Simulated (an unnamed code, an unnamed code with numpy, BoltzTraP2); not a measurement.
## SnSe2: |S| of electrons against n = N_ionised, fitted and tested on a withheld row

System: SnSe2, 1 Sn and 2 Se in the cell, space group P-3m1. Cell as run: a = 3.811, b = 3.811, c = 6.136 Å, angles 90.0, 90.0, 120.0°, 3 atoms. From the study “SnSe2: polar coupling, polarons and model mobilities”.

Method: DFT PBEsol, scalar-relativistic, plane waves, PAW (unnamed code). Settings shared by all rows: cutoff 420 eV. The relaxation-time mobilities include in-scattering, computed again from the inputs after a first pass without it. The continuum model cannot tell whether a carrier traps itself on a few atoms, as holes do in many halides and oxides. Two models stand side by side: the polaron model dresses the carrier and counts polar modes alone, while the relaxation-time model keeps the bare mass and adds acoustic and impurity scattering, so their mobilities need not agree. Hellwarth's formula also reads low where kT is well under the phonon energy, by about 3kT/2ħω. These are closed-form models on parabolic, isotropic bands, good for trends.

Parabolic valleys; elastic rates added, polar scattering with in-scattering (Rode's ladder).

Computed values, one withheld:

```csv
n = N_ionised (cm⁻³),|S| of electrons (μV/K)
1.000e15,1077
1.000e16,?
1.000e17,685
1.000e18,499
1.000e19,313
1.000e20,138
```

Q: What |S| of electrons should the row at n = N_ionised = 1.000e16 cm⁻³ hold? Fit a suitable law to the other rows.

**Law.** For a non-degenerate semiconductor the Seebeck coefficient moves by (k/e) ln 10 = 198 μV/K for each decade of carriers, a straight line in log10 n. Only rows with |S| over 200 μV/K (a picked bound, near the onset of degeneracy) and past any maximum of |S| are used. In symbols, S = c0 + c1 log10 n, with |S| of electrons in μV/K.

**Fit.** Least squares on 4 rows: the means are 17.25 for log10 n and 643.5 for the value; the sums about the means are Sxx = 8.75 and Sxy = -1672.5. So c1 = Sxy/Sxx = -191.14 and c0 = 643.5 − c1 × 17.25 = 3940.71.

```csv
n = N_ionised (cm⁻³),log10 n,computed,fit,computed − fit
1.000e15,15,1077,1073.6,3.4
1.000e17,17,685,691.3,-6.3
1.000e18,18,499,500.2,-1.2
1.000e19,19,313,309.1,3.9
```

The slope is -191 μV/K a decade, 96 % of the non-degenerate 198.

**Prediction.** At n = N_ionised = 1.000e16 cm⁻³, log10 n = 16, so the law predicts 882.5 μV/K. The computed value is 879 μV/K, 3.5 below the prediction (0.4 % of it). The row lies between fitted rows, so this is an interpolation. The miss is about equal to the rms residual of the fit, 4.1.

Wall times in the study that this comes from, which may hold more runs than are used here (PBEsol, SnSe2, 3 atoms), all on 4 threads of Arm Neoverse V1, shared host:

| program | run | k-mesh | cutoff | dense mesh | runs | wall time |
| --- | --- | --- | --- | --- | --- | --- |
| unnamed code | SCF | 6×6×4 | 420 eV | – | 1 | 1 s |
| unnamed code | relaxation of atoms | 9×9×6 | 420 eV | – | 1 | 12 s |
| unnamed code | SCF, dense-mesh levels and bands, from a saved state | 9×9×6 | 420 eV | 18×18×10 | 1 | 9.1 s |
| unnamed code | SCF and states at listed k-points, from a saved state | 9×9×6 | 420 eV | – | 3 | 2.5 to 6.2 s each |
| BoltzTraP2 | BoltzTraP2 interpolation and integration | – | – | 18×18×10 | 1 | 6.2 s |
| unnamed code | relaxation of atoms and states at listed k-points | 9×9×6 | 420 eV | – | 6 | 8.6 to 18 s each |
| unnamed code | SCF | 9×9×6 | 420 eV | – | 1 | 6 s |
| unnamed code | DFPT phonons | 9×9×6 | 420 eV | – | 1 | 3.4 min |

[Launcher and loader lines and one remark on files are left out of these logs.]

[Logs are printed without paths, hosts, clocks, repeated set-up lines and the standing remarks that a program may print on its own settings, such as how far it seeks lower states.]

[Hosts, paths, dates, database ids (printed as entryN), source tags and the programs' standing remarks are cut or masked in the printed files.]
